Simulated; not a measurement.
# ZrO2 (P2_1/c): Cu_Zr, q = −1

Aim: the structure, spin and electronic states of Cu_Zr in ZrO2 (P2_1/c) with charge −1. The model is a cell of 96 host atoms with 1 Zr taken out and 1 Cu put in.

Main program and level: unnamed code; plane-wave PAW DFT, r2SCAN; relaxation and single points of a defect supercell at fixed charge in a uniform background.

### 1. Set-up

The cell holds 96 atoms: 31 Zr, 64 O and 1 Cu. Cell: a = 10.304 Å, b = 10.454 Å, c = 10.658 Å, α = 90.0°, β = 99.4°, γ = 90.0°. It derives from ZrO2 (space group P2_1/c). Nearest the centre at fractional (0.638, 0.521, 0.605): Cu88 at 0.00 Å, O90 at 2.05 Å, O24 at 2.07 Å, O68 at 2.15 Å, O77 at 2.16 Å, O91 at 2.17 Å, O93 at 2.26 Å, O58 at 2.27 Å. The cell carries charge −1.

The host's dielectric constants go in as inputs: principal values (4.99, 5.46, 5.48) for the electrons alone, principal values (17.55, 22.75, 24.92) with the ions, computed on the host (DFPT, PBEsol, on the r2SCAN cell), and a cell off the functional's own equilibrium shifts the ionic part.

The cell's shortest repeat is 10.3 Å.

The run is spin-polarised, with the moment locked to 2 μB.

### 2. Relaxation, r2SCAN

Each atom starts 0.05 Å or so off its site in a random direction. Forces are taken at one point at (¼, ¼, ¼). The cell holds 1 electron more than the neutral one, with a uniform background that keeps it neutral on the whole. The moment is locked at 2 μB to get this spin state; other moments, where tried, are runs of their own.

qm1_M2.relax/input.yaml

```yaml
crystal:
  lattice:
    - [10.30448712, 0.0, 0.00352834]
    - [0.0, 10.45403705, 0.0]
    - [-1.74354127, 0.0, 10.51483505]
  atoms:
    - { symbol: Zr, position: [0.36192815, 0.47894413, 0.39512011] }
    - { symbol: Zr, position: [0.36192815, 0.27105587, 0.14512011] }
[... 7 atom lines left out ...]
    - { symbol: O, position: [0.22480158, 0.37131398, 0.48895345] }
    - { symbol: O, position: [0.4653976, 0.33315554, 0.32798761] }
[... 1 atom line left out ...]
    - { symbol: Zr, position: [0.36192815, 0.47894413, 0.89512011] }
    - { symbol: Zr, position: [0.36192815, 0.27105587, 0.64512011] }
[... 8 atom lines left out ...]
    - { symbol: O, position: [0.4653976, 0.33315554, 0.82798761] }
    - { symbol: O, position: [0.4653976, 0.41684446, 0.57798761] }
[... 4 atom lines left out ...]
    - { symbol: O, position: [0.0346024, 0.58315554, 0.42201239] }
[... 3 atom lines left out ...]
    - { symbol: O, position: [0.27519842, 0.62131398, 0.26104655] }
[... 1 atom line left out ...]
    - { symbol: O, position: [0.4653976, 0.83315554, 0.32798761] }
[... 2 atom lines left out ...]
    - { symbol: Zr, position: [0.36192815, 0.77105587, 0.64512011] }
[... 2 atom lines left out ...]
    - { symbol: O, position: [0.0346024, 0.58315554, 0.92201239] }
    - { symbol: O, position: [0.0346024, 0.66684446, 0.67201239] }
    - { symbol: O, position: [0.27519842, 0.62868602, 0.51104655] }
[... 1 atom line left out ...]
    - { symbol: O, position: [0.27519842, 0.62131398, 0.76104655] }
[... 1 atom line left out ...]
    - { symbol: O, position: [0.4653976, 0.83315554, 0.82798761] }
    - { symbol: O, position: [0.4653976, 0.91684446, 0.57798761] }
    - { symbol: Zr, position: [0.86192815, 0.47894413, 0.39512011] }
[... 1 atom line left out ...]
    - { symbol: Zr, position: [0.63807185, 0.22894413, 0.35487989] }
[... 4 atom lines left out ...]
    - { symbol: O, position: [0.72480158, 0.37868602, 0.23895345] }
[... 1 atom line left out ...]
    - { symbol: O, position: [0.72480158, 0.37131398, 0.48895345] }
[... 2 atom lines left out ...]
    - { symbol: Zr, position: [0.86192815, 0.47894413, 0.89512011] }
    - { symbol: Zr, position: [0.86192815, 0.27105587, 0.64512011] }
    - { symbol: Zr, position: [0.63807185, 0.22894413, 0.85487989] }
[... 2 atom lines left out ...]
    - { symbol: O, position: [0.5346024, 0.16684446, 0.67201239] }
    - { symbol: O, position: [0.77519842, 0.12868602, 0.51104655] }
    - { symbol: O, position: [0.72480158, 0.37868602, 0.73895345] }
    - { symbol: O, position: [0.77519842, 0.12131398, 0.76104655] }
    - { symbol: O, position: [0.72480158, 0.37131398, 0.98895345] }
    - { symbol: O, position: [0.9653976, 0.33315554, 0.82798761] }
    - { symbol: O, position: [0.9653976, 0.41684446, 0.57798761] }
[... 2 atom lines left out ...]
    - { symbol: Zr, position: [0.63807185, 0.72894413, 0.35487989] }
[... 1 atom line left out ...]
    - { symbol: O, position: [0.5346024, 0.58315554, 0.42201239] }
    - { symbol: O, position: [0.5346024, 0.66684446, 0.17201239] }
    - { symbol: O, position: [0.77519842, 0.62868602, 0.01104655] }
[... 1 atom line left out ...]
    - { symbol: O, position: [0.77519842, 0.62131398, 0.26104655] }
    - { symbol: O, position: [0.72480158, 0.87131398, 0.48895345] }
[... 3 atom lines left out ...]
    - { symbol: Zr, position: [0.86192815, 0.77105587, 0.64512011] }
    - { symbol: Zr, position: [0.63807185, 0.72894413, 0.85487989] }
    - { symbol: Cu, position: [0.63807185, 0.52105587, 0.60487989], spin: 2.0 }
    - { symbol: O, position: [0.5346024, 0.58315554, 0.92201239] }
    - { symbol: O, position: [0.5346024, 0.66684446, 0.67201239] }
    - { symbol: O, position: [0.77519842, 0.62868602, 0.51104655] }
    - { symbol: O, position: [0.72480158, 0.87868602, 0.73895345] }
    - { symbol: O, position: [0.77519842, 0.62131398, 0.76104655] }
[... 2 atom lines left out ...]
    - { symbol: O, position: [0.9653976, 0.91684446, 0.57798761] }
  host:
    repeats: [2, 2, 2]
    atoms:
      - { symbol: Zr, position: [0.7238563, 0.95788826, 0.79024022] }
      - { symbol: Zr, position: [0.7238563, 0.54211174, 0.29024022] }
      # ... 10 more atoms of the perfect host
total_charge: -1
basis:
  ecutwfc: 500
  xc_grid: 2
hamiltonian:
  xc: r2scan
  pseudopotentials: { kind: paw, paw: { folder: soft_1 } }
kpoints:
  mp_grid: { grid: [1, 1, 1], shift: [0.25, 0.25, 0.25] }
magnetization:
  spin_polarized: true
  initial_magnetization: 2
  spin_locking: { lock_magnetization: hard }
scf:
  occupations: { method: fixed }
  max_iter: 60
output:
  forces: true
  charged_corrections:
    epsilon: [[5.41, 0.0, 0.17], [0.0, 5.46, 0.0], [0.17, 0.0, 5.06]]
    static_epsilon: [[24.57, 0.0, 1.56], [0.0, 22.75, 0.0], [1.56, 0.0, 17.9]]
    defect_position: [0.638072, 0.521056, 0.60488]
relax:
  f_tol: 0.02
  max_steps: 80
  random_displacement: { amplitude: 0.05, seed: 8534 }
checkpoint:
  write: "../qm1_M2.relax.run"
  compress: false
  write_wavefunctions: true
  write_every: 100000
```

Started as:

```sh
dft run input.yaml --threads 5 --pin off --max-ram 37683MiB --backend cuda --events-out ev --progress --plain --runs-dir out
```

Numbers of over 12 decimals in the logs are rounded to 6 here.

Log:

```text
[... repeated set-up lines and file paths are left out, and long positions are rounded to six places ...]
Warning: This run holds its total moment fixed (magnetization.spin_locking.lock_magnetization: hard) and mixes its density by anderson or broyden (scf.mixing.algorithm, typed or taken by auto). [...]
Engine: dft, x86_64-unknown-linux-gnu
Pseudopotentials: kind: paw
Pseudopotential: Zr, paw, valence charge 12, recommended cutoff 500 eV (meta_gga), soft_1/Zr.paw
Pseudopotential: O, paw, valence charge 6, recommended cutoff 500 eV (meta_gga), soft_1/O.paw
Pseudopotential: Cu, paw, valence charge 19, recommended cutoff 500 eV (meta_gga), soft_1/Cu.paw
Functional definition: r2SCAN
  parameter k0 = 0.174
  parameter k1 = 0.065
  parameter a1 = 4.9479
  exchange = r2scan_x(k0 = k0, k1 = k1, a1 = a1)
  correlation = r2scan_c
device memory: the entry about to start is reckoned to put 9.9 GiB on a device that reports 54.4 GiB free
GPU FFT provider: cuFFT
GPU libraries: cuBLAS 13.8.2, cuFFT 12.4.0, cuSOLVER 12.3.4
Crystal: 96 atoms, lattice volume = 1132.759 Å³
Basis set: ecut = 500 eV, 28759 PW (Γ), exchange–correlation on 160×160×160 points (8 copies of the dense FFT grid, shifted against one another)
Bands: 485, of which v1, the nominal top of the filled ones, is band 388 counted from 1 (387 counted from 0)
Symmetry: 1 space group operations
k-points: 1
Non-local potential: Zr, projectors of the file, l = 0: 3, l = 1: 2, l = 2: 2, l = 3: 1
Non-local potential: O, projectors of the file, l = 0: 2, l = 1: 2, l = 2: 1
Non-local potential: Cu, projectors of the file, l = 0: 3, l = 1: 2, l = 2: 3, l = 3: 1
PAW form: soft (Blöchl's): semilocal exchange-correlation on the pseudo side does not see the compensation charge
PAW frozen core: Zr, regenerated for the run's functional (the file was generated under x = pbe(κ = 0.804, μ = 0.219515), c = pbe(β = 0.066725))
PAW frozen core: O, regenerated for the run's functional (the file was generated under x = pbe(κ = 0.804, μ = 0.219515), c = pbe(β = 0.066725))
PAW frozen core: Cu, regenerated for the run's functional (the file was generated under x = pbe(κ = 0.804, μ = 0.219515), c = pbe(β = 0.066725))
PAW one-centre angular grid: Zr, 590 points (default); XC on 160 Gauss nodes
PAW one-centre angular grid: O, 302 points (default); XC on 160 Gauss nodes
PAW one-centre angular grid: Cu, 590 points (default); XC on 160 Gauss nodes
Initial density: superposition of atomic densities (chi_scale 0.1, normalization cell, long waves kept (reshape's long-wave potential 0.19 eV rms))
Starting moments: Σ|m| = 2 μB on 1 of 96 sites
Initial wavefunctions: pseudopotential atomic-orbital guess
GPU buffer pool allocated for 512000 grid points (all kernels)
GPU transforms: local potential: pruned to the plane-wave sphere, on 75×80×80; band sums: pruned to the plane-wave sphere, on 80×80×80
Functional: x = r2scan, c = r2scan; τ floored in thin density (d = 2e-4 eV/Å³)
SCF iter   1: F=—  HF=-173232.641958 eV  |F-HF|=—  |Δ(HF+E_count)|=         —  Δρ=3.64e-2 (↑3.64e-2 ↓3.61e-2)  dr2=6.14e1  dr2_τ=2.15e0  dr2_m=2.50e-1  M=2.000 μB ∫|m|=2.066 μB  β_m=1.20  ethr=3.10e-3  ⟨swp⟩=5.0  Hψ=2683  notcnv=0  defer=185
preconditioner: auto → Resta (q_TF=auto, 2.562 Å⁻¹)  ε∞=5.3  [insulator: Δε(μ)=0.280 eV  Ē_g=12.162 eV  n_scr=316 (ndim 8)  ℏωp=25.2 eV  f_vac=0.000  ε∞_Penn≈5.3]
spin=Collinear: Resta preconditioning applied to the charge; magnetization (m = ρ↑ − ρ↓) channel mixes plain (no charge-response kernel on spin).
SCF iter   2: F=—  HF=-173231.869726 eV  |F-HF|=—  |Δ(HF+E_count)|=   7.72e-1  Δρ=2.54e-2 (↑2.34e-2 ↓2.54e-2)  dr2=2.00e1  dr2_τ=2.81e-1  dr2_m=1.19e0  M=2.000 μB ∫|m|=2.121 μB  β_m=1.20  ethr=3.10e-3  ⟨swp⟩=3.5  Hψ=1826  notcnv=0  defer=188  κ⁻¹=1.0e0(r=1)
SCF iter   3: F=—  HF=-173232.964412 eV  |F-HF|=—  |Δ(HF+E_count)|=    1.09e0  Δρ=1.88e-2 (↑1.58e-2 ↓1.88e-2)  dr2=9.95e0  dr2_τ=1.31e-1  dr2_m=5.90e-1  M=2.000 μB ∫|m|=2.241 μB  β_m=1.20  ethr=2.58e-3  ⟨swp⟩=2.5  Hψ=1817  notcnv=0  defer=188  κ⁻¹=2.6e-1(r=2)
SCF iter   4: F=—  HF=-173235.366723 eV  |F-HF|=—  |Δ(HF+E_count)|=    2.40e0  Δρ=9.59e-3 (↑9.47e-3 ↓9.59e-3)  dr2=3.10e0  dr2_τ=4.46e-2  dr2_m=2.95e-2  M=2.000 μB ∫|m|=2.235 μB  β_m=1.20  ethr=1.28e-3  ⟨swp⟩=2.0  Hψ=1692  notcnv=0  defer=190  κ⁻¹=5.3e-2(r=3)
SCF iter   5: F=—  HF=-173235.598868 eV  |F-HF|=—  |Δ(HF+E_count)|=   2.32e-1  Δρ=4.90e-3 (↑3.66e-3 ↓4.90e-3)  dr2=6.49e-1  dr2_τ=8.54e-3  dr2_m=1.65e-2  M=2.000 μB ∫|m|=2.231 μB  β_m=1.20  ethr=4.00e-4  ⟨swp⟩=2.0  Hψ=1489  notcnv=0  defer=190  κ⁻¹=1.3e-2(r=4)
SCF iter   6: F=—  HF=-173235.641993 eV  |F-HF|=—  |Δ(HF+E_count)|=   4.31e-2  Δρ=2.48e-3 (↑1.72e-3 ↓2.48e-3)  dr2=1.90e-1  dr2_τ=1.74e-3  dr2_m=4.32e-3  M=2.000 μB ∫|m|=2.239 μB  β_m=1.20  ethr=8.37e-5  ⟨swp⟩=2.0  Hψ=1691  notcnv=0  defer=190  κ⁻¹=9.1e-4(r=5)
SCF iter   7: F=—  HF=-173235.664754 eV  |F-HF|=—  |Δ(HF+E_count)|=   2.28e-2  Δρ=1.43e-3 (↑9.14e-4 ↓1.43e-3)  dr2=5.43e-2  dr2_τ=5.28e-4  dr2_m=2.65e-3  M=2.000 μB ∫|m|=2.245 μB  β_m=1.20  ethr=2.44e-5  ⟨swp⟩=2.0  Hψ=1564  notcnv=0  defer=190  κ⁻¹=3.1e-4(r=6)
SCF iter   8: F=—  HF=-173235.667404 eV  |F-HF|=—  |Δ(HF+E_count)|=   2.65e-3  Δρ=1.16e-3 (↑4.04e-4 ↓1.16e-3)  dr2=1.41e-2  dr2_τ=8.01e-5  dr2_m=2.00e-3  M=2.000 μB ∫|m|=2.247 μB  β_m=1.20  ethr=7.00e-6  ⟨swp⟩=2.5  Hψ=1374  notcnv=0  defer=190  κ⁻¹=6.8e-5(r=7)
SCF iter   9: F=—  HF=-173235.673606 eV  |F-HF|=—  |Δ(HF+E_count)|=   6.20e-3  Δρ=7.58e-4 (↑3.24e-4 ↓7.58e-4)  dr2=7.59e-3  dr2_τ=3.94e-5  dr2_m=6.51e-4  M=2.000 μB ∫|m|=2.243 μB  β_m=1.20  ethr=1.82e-6  ⟨swp⟩=2.0  Hψ=1562  notcnv=0  defer=189  κ⁻¹=1.9e-5(r=8)
SCF iter  10: F=—  HF=-173235.673372 eV  |F-HF|=—  |Δ(HF+E_count)|=   2.34e-4  Δρ=5.72e-4 (↑1.60e-4 ↓5.72e-4)  dr2=4.48e-3  dr2_τ=1.55e-5  dr2_m=5.08e-4  M=2.000 μB ∫|m|=2.242 μB  β_m=1.20  ethr=9.78e-7  ⟨swp⟩=2.0  Hψ=1653  notcnv=0  defer=188  κ⁻¹=1.8e-5(r=8)
SCF iter  11: F=—  HF=-173235.673124 eV  |F-HF|=—  |Δ(HF+E_count)|=   2.48e-4  Δρ=7.02e-5 (↑7.01e-5 ↓7.02e-5)  dr2=1.42e-4  dr2_τ=2.46e-6  dr2_m=7.95e-6  M=2.000 μB ∫|m|=2.240 μB  β_m=1.20  ethr=5.77e-7  ⟨swp⟩=2.0  Hψ=1562  notcnv=0  defer=188  κ⁻¹=1.6e-5(r=8)
SCF iter  12: F=—  HF=-173235.673211 eV  |F-HF|=—  |Δ(HF+E_count)|=   8.69e-5  Δρ=4.42e-5 (↑4.22e-5 ↓4.42e-5)  dr2=4.85e-5  dr2_τ=6.45e-7  dr2_m=2.98e-7  M=2.000 μB ∫|m|=2.240 μB  β_m=1.20  ethr=1.83e-8  ⟨swp⟩=2.0  Hψ=1562  notcnv=0  defer=188  κ⁻¹=1.8e-5(r=8)
[...]
SCF iter   3: F=—  HF=-173238.274160 eV  |F-HF|=—  |Δ(HF+E_count)|=   4.63e-5  Δρ=8.48e-5 (↑8.48e-5 ↓8.13e-5)  dr2=1.51e-4  dr2_τ=3.28e-6  dr2_m=6.21e-7  M=2.000 μB ∫|m|=2.233 μB  β_m=1.20  ethr=3.68e-8  ⟨swp⟩=2.0  Hψ=1179  notcnv=0  defer=181  κ⁻¹=1.1e-2(r=2)
SCF iter   4: F=—  HF=-173238.274202 eV  |F-HF|=—  |Δ(HF+E_count)|=   4.15e-5  Δρ=3.64e-5 (↑3.22e-5 ↓3.64e-5)  dr2=2.76e-5  dr2_τ=5.80e-7  dr2_m=1.35e-6  M=2.000 μB ∫|m|=2.233 μB  β_m=1.20  ethr=1.95e-8  ⟨swp⟩=2.0  Hψ=1562  notcnv=0  defer=181  κ⁻¹=5.1e-3(r=3)
SCF iter   5: F=—  HF=-173238.275705 eV  |F-HF|=—  |Δ(HF+E_count)|=   1.50e-3  Δρ=1.26e-5 (↑1.14e-5 ↓1.26e-5)  dr2=3.21e-6  dr2_τ=6.31e-8  dr2_m=7.85e-8  M=2.000 μB ∫|m|=2.233 μB  β_m=1.20  ethr=3.56e-9  ⟨swp⟩=2.0  Hψ=1565  notcnv=0  defer=181  κ⁻¹=6.6e-4(r=4)
SCF iter   6: F=—  HF=-173238.275707 eV  |F-HF|=—  |Δ(HF+E_count)|=   1.33e-6  Δρ=8.29e-6 (↑8.29e-6 ↓8.12e-6)  dr2=1.21e-6  dr2_τ=2.28e-8  dr2_m=1.77e-8  M=2.000 μB ∫|m|=2.233 μB  β_m=1.20  ethr=4.14e-10  ⟨swp⟩=2.0  Hψ=1405  notcnv=0  defer=181  κ⁻¹=1.5e-4(r=5)
SCF iter   7: F=—  HF=-173238.275707 eV  |F-HF|=—  |Δ(HF+E_count)|=   7.09e-7  Δρ=3.64e-6 (↑3.64e-6 ↓3.64e-6)  dr2=2.22e-7  dr2_τ=5.21e-9  dr2_m=3.88e-9  M=2.000 μB ∫|m|=2.233 μB  β_m=1.20  ethr=1.56e-10  ⟨swp⟩=2.0  Hψ=1565  notcnv=0  defer=181  κ⁻¹=5.1e-5(r=6)
SCF iter   8: F=-173238.275708 eV  HF=-173238.275708 eV  |F-HF|=3.44e-8  |Δ(HF+E_count)|=   2.10e-7  Δρ=1.37e-6 (↑1.21e-6 ↓1.37e-6)  dr2=3.76e-8  dr2_τ=8.51e-10  dr2_m=6.40e-10  M=2.000 μB ∫|m|=2.233 μB  ethr=1.29e-11  ⟨swp⟩=3.0  Hψ=2530  notcnv=0
SCF 7 converged in 8 iterations: F = -173238.275708 eV  dr2 = 3.76e-8
relax step   7: F+E_penalty+E_count = -173238.27570772 eV  Δ(F+E_penalty+E_count) = -4.271e-4 eV  max|allowed force component| = 1.680e-2 eV/Å  Δτ_max = 0.0130 Å  (8 SCF iters, accepted)
NSCF: frozen V_eff on 1 k-points
the band table was solved once a step of the walk had ended and its energy, with any forces and stress, was formed, with the checks that follow a solve (4944 applications of the Hamiltonian). They found nothing against the state; [...]
iter 1 solved again at ethr=4.99e-12 eV; its pass at ethr=3.10e-3 eV (dr2=3.87e-8 eV) is discarded
SCF iter   1: F=—  HF=-173238.275708 eV  |F-HF|=—  |Δ(HF+E_count)|=         —  Δρ=1.37e-6 (↑1.21e-6 ↓1.37e-6)  dr2=3.76e-8  dr2_τ=8.50e-10  dr2_m=6.39e-10  M=2.000 μB ∫|m|=2.233 μB  β_m=1.20  ethr=4.99e-12  ⟨swp⟩=2.0  Hψ=3468  notcnv=0
SCF iter   2: F=-173238.275708 eV  HF=-173238.275708 eV  |F-HF|=2.41e-8  |Δ(HF+E_count)|=   1.76e-8  Δρ=9.56e-7 (↑9.31e-7 ↓9.56e-7)  dr2=2.03e-8  dr2_τ=4.35e-10  dr2_m=2.98e-10  M=2.000 μB ∫|m|=2.233 μB  ethr=4.84e-12  ⟨swp⟩=2.5  Hψ=1947  notcnv=0
SCF 8 converged in 2 iterations: F = -173238.275708 eV  dr2 = 2.03e-8
NSCF: frozen V_eff on 1 k-points
the band table was solved once a step of the walk had ended and its energy, with any forces and stress, was formed, with the checks that follow a solve (3564 applications of the Hamiltonian). They found nothing against the state; [...]
SCF converged after 2 iterations
Stability not checked: this state was not tested for a lower state beside it, because the mixer in use, unlike msr1, does not test its closes by its own steps (another_mixer; see scf.mixing.algorithm and scf.lower_state_search)
Magnetization: 2.0000 μB (389.0000 up, 387.0000 down)
Absolute magnetization: 2.2335 μB (∫|ρ↑−ρ↓|, with the PAW one-centre terms)
Spin contamination: 0.0062 ħ² per cell (⟨S²⟩ above its minimum at these occupations)
Per-site moments (μB) at R_I (Å): [(-0.00218626, 0.848467), (-4.87178013099971e-5, 0.845001), (0.000153333, 0.844321), [... 93 left out ...]
Free energy (F): -173238.275708 eV
Harris-Foulkes:  -173238.275708 eV  (|F-HF|=2.41e-8)
Internal energy: -173238.275708 eV  (E = F + TS)
E sigma→0 (E₀):  -173238.275708 eV
Fermi energy:    9.864303 (↑ 9.842255, ↓ 9.864303) eV
--- Per-component energies (eV) ---
  E_band       = -4117.854586
  E_kinetic    = 20981.857042
  E_local      = -45630.528961  (includes V_loc(G=0)·N_el)
  E_nonlocal   = 6409.054948
  E_hartree    = 16450.380918
  E_xc         = -9304.619983
  E_vxc        = -13009.728878  (∫ρ·V_xc dr)
  E_paw        = -104752.657579  (= ΣΔE_a)
  E_vpaw       = -6564.992082  (= ΣTr[D̂ρ^β])
  E_aug_tail   = 0.017494  (compensation charges beyond the density's cutoff)
  E_vtau       = 795.704960  (kinetic-family band-sum trace: ∫τ·v_τ [+ j·A + Jᵃ·Aᵃ] dr)
  E_ewald      = -57384.327252
  E_core_change = -7.452335  (= ΣΔE_core)
  E_smearing   = -0.000000  (= −TS)
  E_closure    = 0.000000  (closes the sum)
  E_deformation_potential = -19.907842  (in the stress; not in F)
  Σ components = -173238.275708   (vs F -173238.275708, Δ=0.00e0)
--- Forces (eV/Å), atoms counted from 1 ---
  atom   1  Zr    -0.01680175    -0.00974856    -0.00233974
  atom   2  Zr    -0.00027522    -0.00415836     0.00300231
  [... 21 atoms left out ...]
  atom  24  O     -0.01000354    -0.00821924    -0.00867565
  [... 33 atoms left out ...]
  atom  58  O      0.00257124     0.00087491    -0.00093757
  [... 9 atoms left out ...]
  atom  68  O      0.00908396    -0.00464316     0.01165402
  [... 8 atoms left out ...]
  atom  77  O      0.01115105    -0.00384037     0.01113565
  [... 9 atoms left out ...]
  atom  87  Zr     0.00023098    -0.00256158    -0.00039938
  atom  88  Cu    -0.00029891     0.01325863     0.00069129
  [... 1 atom left out ...]
  atom  90  O     -0.00027842     0.00729004     0.00411458
  atom  91  O      0.01069525     0.00845758    -0.01333538
  [... 1 atom left out ...]
  atom  93  O     -0.00193971    -0.00048478    -0.00365050
  [... 3 atoms left out ...]
  max |Σ_I F_I| component: 4.55e-4 eV/Å
--- Charged-cell corrections in eV (Makov–Payne, q = -1.000 e, ε = [[24.570, 0.000, 1.560], [0.000, 22.750, 0.000], [1.560, 0.000, 17.900]]) ---
  F (periodic)     = -173238.275708  (uncorrected; the corrections below are reported, never added to it)
  E_corr1          = +0.090423  (monopole, q²α_M/2ε̄L, of the cell on which ε is isotropic)
  F Makov-Payne    = -173238.185285  (F + E_corr1; no measured alignment; for a localised charge, not one spread in a band: unchecked)
  no potential alignment in this run, which stands beside a crystal: run the host's input off dft write-host-input, and read the two finished runs by dft place-levels (neither reads a slab, a wire or a sheet, whose cell leaves a vacuum)
--- Band table (eV) ---
  k-point 0 ↑: bands = ["-107.8265", "-63.6245", "-63.6048", "-63.5117", [... 477 left out ...] "17.3945", "17.4114", "17.4791", "17.5175"]
  k-point 0 ↓: bands = ["-105.9746", "-61.8135", "-61.7928", "-61.7794", [... 477 left out ...] "17.4027", "17.4382", "17.4869", "17.5229"]
--- Relaxed structure (7 steps of the walk, 7 accepted, 0 SCFs on fresh bases) ---
  F+E_penalty+E_count = -173238.27570772 eV   max|allowed force component| = 1.680e-2 eV/Å
  atoms:
    - { symbol: Zr, position: [0.358831, 0.476638, 0.394160] }
    - { symbol: Zr, position: [0.360812, 0.270302, 0.143725] }
    [... 21 atoms left out ...]
    - { symbol: O, position: [0.461657, 0.416612, 0.575034] }
    [... 33 atoms left out ...]
    - { symbol: O, position: [0.718883, 0.371385, 0.489591] }
    [... 9 atoms left out ...]
    - { symbol: O, position: [0.724770, 0.385829, 0.739462] }
    [... 8 atoms left out ...]
    - { symbol: O, position: [0.531105, 0.582200, 0.419774] }
    [... 9 atoms left out ...]
    - { symbol: Zr, position: [0.640965, 0.723069, 0.852055] }
    - { symbol: Cu, position: [0.622306, 0.512664, 0.581774] }
    [... 1 atom left out ...]
    - { symbol: O, position: [0.541913, 0.659548, 0.668883] }
    - { symbol: O, position: [0.769625, 0.624767, 0.514800] }
    [... 1 atom left out ...]
    - { symbol: O, position: [0.792660, 0.635817, 0.777363] }
    [... 3 atoms left out ...]
```

It took 21 s on 1 × NVIDIA H100 80GB HBM3 with 5 threads of AMD EPYC 7R13 (Zen 3), shared host; peak memory 3.2 GiB.

Step by step:

```tsv
step	energy less that of the first step (eV)	largest force component (eV/Å)
1	0.0000	1.9755
2	-1.3822	1.3763
3	-2.5186	0.3589
4	-2.5579	0.2003
5	-2.5988	0.0666
6	-2.6019	0.0357
7	-2.6023	0.0168
```

The atoms that moved most (Å, from the sites as typed, ahead of the random displacement, the mean shift of all atoms taken out):

```tsv
atom	dx	dy	dz	length
Cu88	-0.119	-0.087	-0.240	0.281
O93	0.155	0.152	0.175	0.279
O90	0.084	-0.076	-0.029	0.117
Zr38	0.081	-0.052	-0.015	0.098
O95	0.060	0.068	-0.018	0.092
O91	-0.061	-0.041	0.043	0.085
Zr62	-0.051	0.061	0.019	0.082
Zr87	0.038	-0.061	-0.026	0.077
```

The largest force component ends at 0.0168 eV/Å, within the tolerance of 0.02 eV/Å. The energy fell by 2.60 eV, counted from the randomly displaced start.

Neighbours of Cu88 at the end:

```tsv
atom	distance (Å)
O24	1.927
O77	1.966
O90	2.039
O58	2.111
O91	2.131
O68	2.262
O93	2.809
Zr1	3.121
```

[end of part 1 of 2]

[Logs are printed without paths, hosts, clocks, repeated set-up lines and the standing remarks that a program may print on its own settings, such as how far it seeks lower states.]

[Hosts, paths, dates, database ids (printed as entryN), source tags and the programs' standing remarks are cut or masked in the printed files.]

[A defect's name tells the site on which it was built; relaxed atoms can leave that site.]

[For some hosts the program warned that the k-mesh of the response run may be too coarse for force constants and the static dielectric constant; such warnings are not shown here.]
